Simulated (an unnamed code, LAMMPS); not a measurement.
## Glassy 79P2O5-21K2O (mol %) (117 atoms): a short ab initio trajectory

Aim: follow glassy 79P2O5-21K2O (mol %) (117 atoms) for a short time with forces from DFT, then look at structure and electrons in the last frame.

Program: the unnamed code. Level of theory: Kohn-Sham DFT, PBE, PAW (set soft_2), plane waves. Results are calculated unless marked as measured.

**1. Set-up**

The cell holds 117 atoms: 30 P, 8 K and 79 O. Cell: a = 11.811 Å, b = 11.811 Å, c = 11.811 Å, α = 90.0°, β = 90.0°, γ = 90.0°. 117 atoms (30 P, 8 K, 79 O) placed at random at 2.42 g/cm³, melted at 4000 K for 10 ps at fixed volume with the Morse and Coulomb pair potential with partial charges (Pedone, Malavasi, Menziani, Cormack and Segre, J. Phys. Chem. B 110, 11780 (2006)). Quenched from 4000 K to 300 K at 10 K/ps and fixed volume, held 10 ps at zero pressure, then minimised at fixed cell.

Before any run, some limits are plain. The quench rate of 10 K/ps is orders of magnitude faster than experiment, which tends to freeze in extra defects. The network of bonds at the start is that of the classical potential that made the cell. Sampling is at Γ alone, for a cell whose shortest periodic width is 12 Å.

**2. How the cell was made**

A classical potential supplies the starting structure, since it reaches far longer times than DFT.

This step: classical MD, Morse and Coulomb pair potential with partial charges (Pedone, Malavasi, Menziani, Cormack and Segre, J. Phys. Chem. B 110, 11780 (2006)) (LAMMPS 22 Jul 2025 - Update 4).

The input, in.lmp:

```
# melt-quench of P30K8O79
units metal
atom_style charge
boundary p p p
region box block 0 11.9819 0 11.9819 0 11.9819
create_box 3 box
mass 1 30.9738   # P
mass 2 39.0983   # K
mass 3 15.9990   # O
create_atoms 1 random 30 793037 NULL overlap 1.5 maxtry 2000
create_atoms 2 random 8 793044 NULL overlap 1.5 maxtry 2000
create_atoms 3 random 79 793051 NULL overlap 1.5 maxtry 2000
pair_style hybrid/overlay pedone 5.5 coul/long 8.0
pair_coeff * * coul/long
pair_coeff 1 3 pedone 0.831326 2.585833 1.800790 1   # P-O
pair_coeff 2 3 pedone 0.011612 2.062605 3.305308 5   # K-O
pair_coeff 3 3 pedone 0.042395 1.379316 3.618701 22   # O-O
set type 1 charge 3
set type 2 charge 0.6
set type 3 charge -1.2
kspace_style pppm 1.0e-4
neigh_modify delay 0 every 1 check yes
thermo_style custom step time temp pe press density
thermo_modify norm yes
timestep 0.002
thermo 100
min_style cg
minimize 1e-4 1e-4 200 2000
reset_timestep 0
velocity all create 4000 793038 mom yes dist gaussian
fix lim all nve/limit 0.05
fix lan all langevin 4000 4000 0.2 793039 zero yes
thermo 500
run 1000 post no
# [... 10 lines left out ...]
thermo 1666
fix md all npt temp 300 300 0.2 iso 0 0 2
run 5000 post no
unfix md
thermo 100
min_style cg
minimize 0 1e-3 2000 20000
write_dump all custom glass.dump id type xs ys zs modify sort id
```

The run is started by

```
$ lmp -in in.lmp -log none -nocite
```

Numbers of over 12 decimals in the logs are rounded to 6 here.

Output:

```text
LAMMPS (22 Jul 2025 - Update 4)
Created orthogonal box = (0 0 0) to (11.9819 11.9819 11.9819)
Created 30 atoms
Created 8 atoms
Created 79 atoms
PPPM initialization ...
  G vector (1/distance) = 0.39399706
  grid = 15 15 15
  estimated relative force accuracy = 4.172022e-05
   Step          Time           Temp          PotEng         Press         Density
         0   0              0             -4.0909604      587079.02      2.4190199
        78   0.156          0             -20.573086      11409.07       2.4190199
Minimization stats:
  Stopping criterion = energy tolerance
  Energy initial, next-to-last, final =
     -4.09096039114841  -20.5711412202459   -20.573085678872
  Force two-norm initial, final = 420.73205 5.8294577
  Iterations, force evaluations = 78 97
   Step          Time           Temp          PotEng         Press         Density
         0   0              4000          -20.573086      48650.354      2.4190199
       500   1              1674.8481     -20.477516     -21480.089      2.4190199
      1000   2              1779.1655     -20.505996      20224.777      2.4190199
   Step          Time           Temp          PotEng         Press         Density
[... 2 lines left out ...]
      2499   4.998          4264.6959     -20.297919      25263.41       2.4190199
      3332   6.664          4416.3609     -20.282489      46516.912      2.4190199
      4165   8.33           4257.6144     -20.164532      54458.311      2.4190199
      4998   9.996          4262.4717     -20.265439      65194.879      2.4190199
      5831   11.662         4008.0781     -20.318816      3355.8872      2.4190199
[... 1 line left out ...]
   Step          Time           Temp          PotEng         Press         Density
[... 12 lines left out ...]
   Step          Time           Temp          PotEng         Press         Density
[... 3 lines left out ...]
    194922   389.844        297.99749     -20.825978      11296.676      2.469279
    196000   392            292.96197     -20.820709      2402.3326      2.5258677
   Step          Time           Temp          PotEng         Press         Density
    196000   392            292.96197     -20.820711      2400.6409      2.5258677
    196021   392.042        292.96197     -20.863171      3142.4792      2.5258677
Minimization stats:
  Stopping criterion = linesearch alpha is zero
  Energy initial, next-to-last, final =
     -20.8207113647941  -20.8631711655581  -20.8631711655581
  Force two-norm initial, final = 20.552544 0.90745124
  Iterations, force evaluations = 21 75
```

**3. Dynamics started at 600 K**

A Nosé–Hoover thermostat steers the temperature while disturbing the dynamics little. The time step is 1.0 fs.

The input, input.yaml:

```yaml
crystal:
  lattice:
    - [11.81051, 0.0, 0.0]
    - [0.0, 11.81051, 0.0]
    - [0.0, 0.0, 11.81051]
  atoms:
    - { symbol: P, position: [0.10516, 0.52006, 0.66543] }
    - { symbol: P, position: [0.8765, 0.28692, 0.44955] }
    - { symbol: P, position: [0.19906, 0.0631, 0.17663] }
    - { symbol: P, position: [0.83731, 0.52902, 0.67493] }
    - { symbol: P, position: [0.85762, 0.53285, 0.94538] }
    - { symbol: P, position: [0.31186, 0.89382, 0.61289] }
    - { symbol: P, position: [0.67802, 0.73755, 0.65619] }
    - { symbol: P, position: [0.48716, 0.61914, 0.1348] }
    - { symbol: P, position: [0.96477, 0.75494, 0.36259] }
    - { symbol: P, position: [0.26153, 0.56673, 0.8734] }
    - { symbol: P, position: [0.9996, 0.89673, 0.14656] }
    - { symbol: P, position: [0.81671, 0.90995, 0.51741] }
    - { symbol: P, position: [0.97328, 0.77555, 0.9145] }
    - { symbol: P, position: [0.18349, 0.18344, 0.94382] }
    - { symbol: P, position: [0.18159, 0.70091, 0.49553] }
    - { symbol: P, position: [0.12283, 0.48734, 0.24702] }
    - { symbol: P, position: [0.58564, 0.84854, 0.87533] }
    - { symbol: P, position: [0.43728, 0.78332, 0.33019] }
    - { symbol: P, position: [0.68045, 0.11032, 0.44071] }
    - { symbol: P, position: [0.48976, 0.45736, 0.80977] }
    - { symbol: P, position: [0.37118, 0.40386, 0.22511] }
    - { symbol: P, position: [0.7462, 0.62154, 0.16697] }
    - { symbol: P, position: [0.08176, 0.15841, 0.38917] }
    - { symbol: P, position: [0.32196, 0.82192, 0.86301] }
    - { symbol: P, position: [0.81583, 0.53568, 0.39834] }
    - { symbol: P, position: [0.47562, 0.62708, 0.53753] }
    - { symbol: P, position: [0.2123, 0.30022, 0.57026] }
    - { symbol: P, position: [0.02441, 0.35595, 0.0418] }
    - { symbol: P, position: [0.65545, 0.34762, 0.97808] }
    - { symbol: P, position: [0.44986, 0.37424, 0.47562] }
    - { symbol: K, position: [0.4241, 0.05566, 0.39993] }
    - { symbol: K, position: [0.47296, 0.12531, 0.05048] }
    - { symbol: K, position: [0.67124, 0.23042, 0.70328] }
    - { symbol: K, position: [0.67382, 0.93549, 0.17026] }
    - { symbol: K, position: [0.82858, 0.05766, 0.86613] }
    - { symbol: K, position: [0.76566, 0.16298, 0.15124] }
    - { symbol: K, position: [0.07449, 0.0394, 0.67776] }
    - { symbol: K, position: [0.43758, 0.14283, 0.72223] }
    - { symbol: O, position: [0.18729, 0.1315, 0.067] }
    - { symbol: O, position: [0.0908, 0.60714, 0.22604] }
    - { symbol: O, position: [0.47694, 0.37751, 0.71196] }
    - { symbol: O, position: [0.79395, 0.53432, 0.25122] }
    - { symbol: O, position: [0.61216, 0.08684, 0.54457] }
    - { symbol: O, position: [0.87121, 0.83506, 0.86928] }
    - { symbol: O, position: [0.55814, 0.56101, 0.785] }
    - { symbol: O, position: [0.75956, 0.42741, 0.66667] }
    - { symbol: O, position: [0.15675, 0.23186, 0.47037] }
    - { symbol: O, position: [0.54564, 0.29512, 0.48276] }
    - { symbol: O, position: [0.77501, 0.65309, 0.67422] }
    - { symbol: O, position: [0.53189, 0.86631, 0.32888] }
    - { symbol: O, position: [0.14641, 0.1381, 0.27612] }
    - { symbol: O, position: [0.37704, 0.63557, 0.61842] }
    - { symbol: O, position: [0.33247, 0.33375, 0.52493] }
    - { symbol: O, position: [0.7548, 0.43054, 0.95979] }
    - { symbol: O, position: [0.95679, 0.4474, 0.97802] }
    - { symbol: O, position: [0.07798, 0.44308, 0.35777] }
    - { symbol: O, position: [0.43787, 0.50561, 0.17964] }
    - { symbol: O, position: [0.55385, 0.39575, 0.90743] }
    - { symbol: O, position: [0.90518, 0.63961, 0.37167] }
    - { symbol: O, position: [0.63017, 0.79526, 0.98093] }
    - { symbol: O, position: [0.28126, 0.0104, 0.57657] }
    - { symbol: O, position: [0.77813, 0.73704, 0.20636] }
    - { symbol: O, position: [0.63637, 0.79538, 0.76443] }
    - { symbol: O, position: [0.07121, 0.77716, 0.8345] }
    - { symbol: O, position: [0.00075, 0.82903, 0.03438] }
    - { symbol: O, position: [0.2113, 0.53586, 0.98407] }
    - { symbol: O, position: [0.21352, 0.23506, 0.67622] }
    - { symbol: O, position: [0.68648, 0.23359, 0.93392] }
    - { symbol: O, position: [0.93775, 0.29164, 0.55961] }
    - { symbol: O, position: [0.29784, 0.87477, 0.74386] }
    - { symbol: O, position: [0.24958, 0.45225, 0.24115] }
    - { symbol: O, position: [0.45418, 0.82814, 0.86654] }
    - { symbol: O, position: [0.07646, 0.74286, 0.42956] }
    - { symbol: O, position: [0.80119, 0.59126, 0.05324] }
    - { symbol: O, position: [0.36728, 0.4948, 0.84385] }
    - { symbol: O, position: [0.69498, 0.57772, 0.41452] }
    - { symbol: O, position: [0.05037, 0.04475, 0.43221] }
    - { symbol: O, position: [0.73117, 0.82744, 0.57534] }
    [... 33 atom lines left out ...]
    - { symbol: O, position: [0.12805, 0.62399, 0.59045] }
    - { symbol: O, position: [0.10175, 0.11111, 0.88046] }
    - { symbol: O, position: [0.47529, 0.49857, 0.50691] }
    - { symbol: O, position: [0.36247, 0.30042, 0.15609] }
    - { symbol: O, position: [0.3213, 0.82856, 0.35031] }
    - { symbol: O, position: [0.59943, 0.97447, 0.8728] }
kpoints:
  mp_grid: { grid: [1, 1, 1] }
hamiltonian:
  xc: pbe
scf:
  occupations: { method: fixed }
output:
  forces: true
md:
  timestep: 1.0
  n_steps: 120
  ensemble: nvt_nose_hoover
  temperature: 600
  initial_velocities: maxwell_boltzmann
  seed: 5672
```

The run is started by

```
$ dft run input.yaml --threads 4 --pin off --max-ram 8192MiB --backend cpu --events-out ev --progress --plain --runs-dir out
```

Output:

```text
Warning: md: disabling space-group detection — thermal motion breaks the input geometry's symmetry, so no spatial operation reduces the k-mesh or symmetrises the density; time reversal is kept, so that k and −k are solved as one point where they differ and the mesh holds both, and exact exchange and, on two spinor components, a DFT+U term hold to it where the run has them: [...]
Engine: dft, aarch64-unknown-linux-gnu
Pseudopotentials: kind: paw
Pseudopotential: P, paw, valence charge 5, recommended cutoff 420 eV (normal), P.paw
Pseudopotential: K, paw, valence charge 9, recommended cutoff 420 eV (normal), K.paw
Pseudopotential: O, paw, valence charge 6, recommended cutoff 420 eV (normal), O.paw
[... 5 lines on functional and potentials left out ...]
Crystal: 117 atoms, lattice volume = 1647.426 Å³
Basis set: ecut = 420 eV, 32231 PW (Γ), exchange–correlation on 160×160×160 points (8 copies of the dense FFT grid, shifted against one another)
Bands: 465, of which v1, the nominal top of the filled ones, is band 348 counted from 1 (347 counted from 0)
Symmetry: 1 space group operations
k-points: 1
[... 7 lines on functional and potentials left out ...]
Initial density: superposition of atomic densities (neutral atoms: chi_scale 0, normalization atom), corrected by the library's trained network
Initial wavefunctions: pseudopotential atomic-orbital guess
Functional: x = pbe(κ = 0.804, μ = 0.219515), c = pbe(β = 0.066725)
SCF iter   1: F=—  HF=-79820.317291 eV  |F-HF|=—  |Δ(HF+E_count)|=         —  Δρ=6.04e-3  dr2=8.95e-1  ethr=1.77e-3  ⟨swp⟩=7.0  Hψ=1718  notcnv=0  defer=115
preconditioner: auto → Resta (q_TF=auto, 2.363 Å⁻¹)  ε∞=3.0  [insulator: Δε(μ)=2.327 eV  Ē_g=16.809 eV  n_scr=364 (ndim 8)  ℏωp=23.9 eV  f_vac=0.185  ε∞_Penn≈3.0]
SCF iter   2: F=—  HF=-79820.110631 eV  |F-HF|=—  |Δ(HF+E_count)|=   2.07e-1  Δρ=3.33e-3  dr2=1.92e-1  ethr=1.29e-4  ⟨swp⟩=3.0  Hψ=789  notcnv=0  defer=115
SCF iter   3: F=—  HF=-79820.068386 eV  |F-HF|=—  |Δ(HF+E_count)|=   4.22e-2  Δρ=1.36e-3  dr2=6.39e-2  ethr=2.75e-5  ⟨swp⟩=4.0  Hψ=653  notcnv=0  defer=106
automatic band count: iteration 3 solves 456 bands in place of 465: the levels show a gap, and the empty bands left out lie too high to hold charge; the band table lists the bands solved (type scf.n_extra_bands for more)
SCF iter   4: F=—  HF=-79820.047498 eV  |F-HF|=—  |Δ(HF+E_count)|=   2.09e-2  Δρ=5.59e-4  dr2=5.52e-3  ethr=9.19e-6  ⟨swp⟩=4.0  Hψ=731  notcnv=0  defer=106
SCF iter   5: F=—  HF=-79820.046918 eV  |F-HF|=—  |Δ(HF+E_count)|=   5.80e-4  Δρ=2.88e-4  dr2=1.17e-3  ethr=7.93e-7  ⟨swp⟩=3.0  Hψ=866  notcnv=0  defer=106
SCF iter   6: F=—  HF=-79820.046852 eV  |F-HF|=—  |Δ(HF+E_count)|=   6.58e-5  Δρ=8.72e-5  dr2=9.83e-5  ethr=1.68e-7  ⟨swp⟩=3.0  Hψ=680  notcnv=0  defer=106
SCF iter   7: F=—  HF=-79820.046986 eV  |F-HF|=—  |Δ(HF+E_count)|=   1.34e-4  Δρ=4.02e-5  dr2=2.18e-5  ethr=1.41e-8  ⟨swp⟩=3.0  Hψ=774  notcnv=0  defer=106
SCF iter   8: F=—  HF=-79820.046988 eV  |F-HF|=—  |Δ(HF+E_count)|=   2.26e-6  Δρ=1.13e-5  dr2=1.91e-6  ethr=3.13e-9  ⟨swp⟩=3.0  Hψ=665  notcnv=0  defer=106
SCF iter   9: F=—  HF=-79820.046990 eV  |F-HF|=—  |Δ(HF+E_count)|=   1.47e-6  Δρ=4.78e-6  dr2=3.40e-7  ethr=2.75e-10  ⟨swp⟩=3.0  Hψ=750  notcnv=0  defer=106
SCF iter  10: F=-79820.046990 eV  HF=-79820.046990 eV  |F-HF|=1.55e-8  |Δ(HF+E_count)|=   8.15e-8  Δρ=2.27e-6  dr2=7.42e-8  ethr=1.44e-11  ⟨swp⟩=6.0  Hψ=1694  notcnv=0
SCF 1 converged in 10 iterations: F = -79820.046990 eV  dr2 = 7.42e-8
[... from here on, the SCF cycles and remarks between the steps are left out, and one step in 2 is shown ...]
md step     0: t =     0.00 fs  T =   600.0 K  F+E_penalty+E_count = -79820.04699002 eV  E_kin = 8.996496 eV  conserved = -79811.05049410 eV  (10 SCF iters)
md step     1: t =     1.00 fs  T =   608.9 K  F+E_penalty+E_count = -79820.18284396 eV  E_kin = 9.130332 eV  conserved = -79811.05250838 eV  (9 SCF iters)
md step     3: t =     3.00 fs  T =   624.2 K  F+E_penalty+E_count = -79820.41337738 eV  E_kin = 9.359270 eV  conserved = -79811.05398854 eV  (9 SCF iters)
md step     5: t =     5.00 fs  T =   633.7 K  F+E_penalty+E_count = -79820.55265537 eV  E_kin = 9.501334 eV  conserved = -79811.05078885 eV  (5 SCF iters)
md step     7: t =     7.00 fs  T =   650.5 K  F+E_penalty+E_count = -79820.80031945 eV  E_kin = 9.753060 eV  conserved = -79811.04586437 eV  (4 SCF iters)
md step     9: t =     9.00 fs  T =   693.2 K  F+E_penalty+E_count = -79821.44220142 eV  E_kin = 10.393765 eV  conserved = -79811.04542297 eV  (4 SCF iters)
md step    11: t =    11.00 fs  T =   762.6 K  F+E_penalty+E_count = -79822.49166545 eV  E_kin = 11.433842 eV  conserved = -79811.05164929 eV  (4 SCF iters)
md step    13: t =    13.00 fs  T =   833.1 K  F+E_penalty+E_count = -79823.56354489 eV  E_kin = 12.491545 eV  conserved = -79811.05973303 eV  (4 SCF iters)
md step    15: t =    15.00 fs  T =   871.2 K  F+E_penalty+E_count = -79824.14872637 eV  E_kin = 13.062482 eV  conserved = -79811.06351364 eV  (4 SCF iters)
md step    17: t =    17.00 fs  T =   859.1 K  F+E_penalty+E_count = -79823.98014084 eV  E_kin = 12.880820 eV  conserved = -79811.06132573 eV  (4 SCF iters)
md step    19: t =    19.00 fs  T =   802.9 K  F+E_penalty+E_count = -79823.15127676 eV  E_kin = 12.038759 eV  conserved = -79811.05559632 eV  (4 SCF iters)
md step    21: t =    21.00 fs  T =   724.1 K  F+E_penalty+E_count = -79821.98372758 eV  E_kin = 10.856571 eV  conserved = -79811.04974710 eV  (4 SCF iters)
md step    23: t =    23.00 fs  T =   645.4 K  F+E_penalty+E_count = -79820.82110587 eV  E_kin = 9.677615 eV  conserved = -79811.04596238 eV  (4 SCF iters)
md step    25: t =    25.00 fs  T =   582.2 K  F+E_penalty+E_count = -79819.88986592 eV  E_kin = 8.728998 eV  conserved = -79811.04467422 eV  (4 SCF iters)
[...]
md step   113: t =   113.00 fs  T =   699.0 K  F+E_penalty+E_count = -79823.47387592 eV  E_kin = 10.481265 eV  conserved = -79811.04995216 eV  (4 SCF iters)
md step   115: t =   115.00 fs  T =   704.6 K  F+E_penalty+E_count = -79823.61197332 eV  E_kin = 10.565387 eV  conserved = -79811.05286935 eV  (4 SCF iters)
md step   117: t =   117.00 fs  T =   722.1 K  F+E_penalty+E_count = -79823.92892686 eV  E_kin = 10.827433 eV  conserved = -79811.05700377 eV  (4 SCF iters)
md step   119: t =   119.00 fs  T =   735.0 K  F+E_penalty+E_count = -79824.17502283 eV  E_kin = 11.021226 eV  conserved = -79811.05841188 eV  (4 SCF iters)
md step   120: t =   120.00 fs  T =   737.1 K  F+E_penalty+E_count = -79824.23145171 eV  E_kin = 11.052525 eV  conserved = -79811.05818287 eV  (9 SCF iters)
SCF converged after 9 iterations
Free energy (F): -79824.231452 eV
Harris-Foulkes:  -79824.231452 eV  (|F-HF|=7.04e-9)
Internal energy: -79824.231452 eV  (E = F + TS)
E sigma→0 (E₀):  -79824.231452 eV
Fermi energy:    3.533113 eV
--- Per-component energies (eV) ---
  E_band       = -4052.643941
  E_kinetic    = 18392.862729
  E_local      = -51216.606436  (includes V_loc(G=0)·N_el)
  E_nonlocal   = 4809.533623
  E_hartree    = 18972.125022
  E_xc         = -8816.042397
  E_vxc        = -10659.668779  (∫ρ·V_xc dr)
  E_paw        = -35855.860923  (= ΣΔE_a)
  E_vpaw       = -3323.207420  (= ΣTr[D̂ρ^β])
  E_aug_tail   = 0.197551  (compensation charges beyond the density's cutoff)
  E_ewald      = -26110.440621
  E_smearing   = -0.000000  (= −TS)
  E_closure    = -0.000000  (closes the sum)
  Σ components = -79824.231452   (vs F -79824.231452, Δ=0.00e0)
--- Forces (eV/Å), atoms counted from 1 ---
  atom   1  P     -1.67438478     1.01255782     2.56484697
  atom   2  P      1.31829242     0.35012432     0.25527711
  atom   3  P      0.75517891     1.48353484     2.33685040
  atom   4  P      2.15017815     0.90344969    -2.24675754
  atom   5  P      1.89544394     2.40024472     0.44383684
  atom   6  P     -2.23967904     0.64304681    -0.01242532
  atom   7  P      1.66155533     0.94063123     0.71191848
  atom   8  P     -0.71206291     1.23366685     1.86872103
  atom   9  P      1.45402526    -0.16324645    -1.38275576
  atom  10  P     -3.96795062    -0.62176992     0.54916925
  atom  11  P     -3.95229375    -0.00406990    -1.67164446
  atom  12  P     -0.75030236     2.18397636    -1.96226002
  atom  13  P     -1.78000217     2.10571432     0.95521454
  atom  14  P      0.22613832     2.67346401    -3.08171637
[...]
atom 116  O      0.52457244    -0.03435321    -0.39718641
  atom 117  O     -0.20668586    -0.71412490    -0.14453187
  max |Σ_I F_I| component: 3.81e-5 eV/Å
--- MD trajectory: 120 steps, t = 0.0 → 120.0 fs ---
  final state: T = 737.1 K   F+E_penalty+E_count = -79824.23145171 eV   E_kin = 11.052525 eV
  conserved energy: peak-to-peak 1.890e-2 eV (1.616e-4 eV/atom) over 120.0 fs
```

Elapsed: 23 min, on 4 threads of Arm Neoverse V2, shared host; peak memory 2.2 GiB; 89 min of CPU time.

The column dr2 measures how far the density is from self-consistency, as an energy; F and HF (Harris–Foulkes) agree once it is small.

The program notes that it switched symmetry off.

The trajectory, sampled:

```tsv
time (fs)	T (K)	potential (meV/atom)	conserved (meV/atom)
0.0	600	0.0	0.00
8.0	668	-8.7	0.05
16.0	872	-35.2	-0.11
24.0	611	-2.3	0.05
32.0	509	10.3	0.04
40.0	674	-11.4	-0.02
48.0	783	-26.1	-0.02
56.0	734	-21.1	-0.05
64.0	687	-16.3	-0.01
72.0	761	-27.3	-0.01
80.0	793	-33.6	-0.08
88.0	619	-13.2	0.04
96.0	672	-21.7	-0.02
104.0	767	-35.9	-0.06
112.0	705	-29.8	0.00
120.0	737	-35.8	-0.07
```

Mean square displacement from the first frame to the last: P 0.11 Å², K 0.38 Å², O 0.24 Å².

(Part 1 of 3 ends here.)

[Logs are printed without paths, hosts, clocks, repeated set-up lines and the standing remarks that a program may print on its own settings, such as how far it seeks lower states.]

[Hosts, paths, dates, database ids (printed as entryN), source tags and the programs' standing remarks are cut or masked in the printed files.]
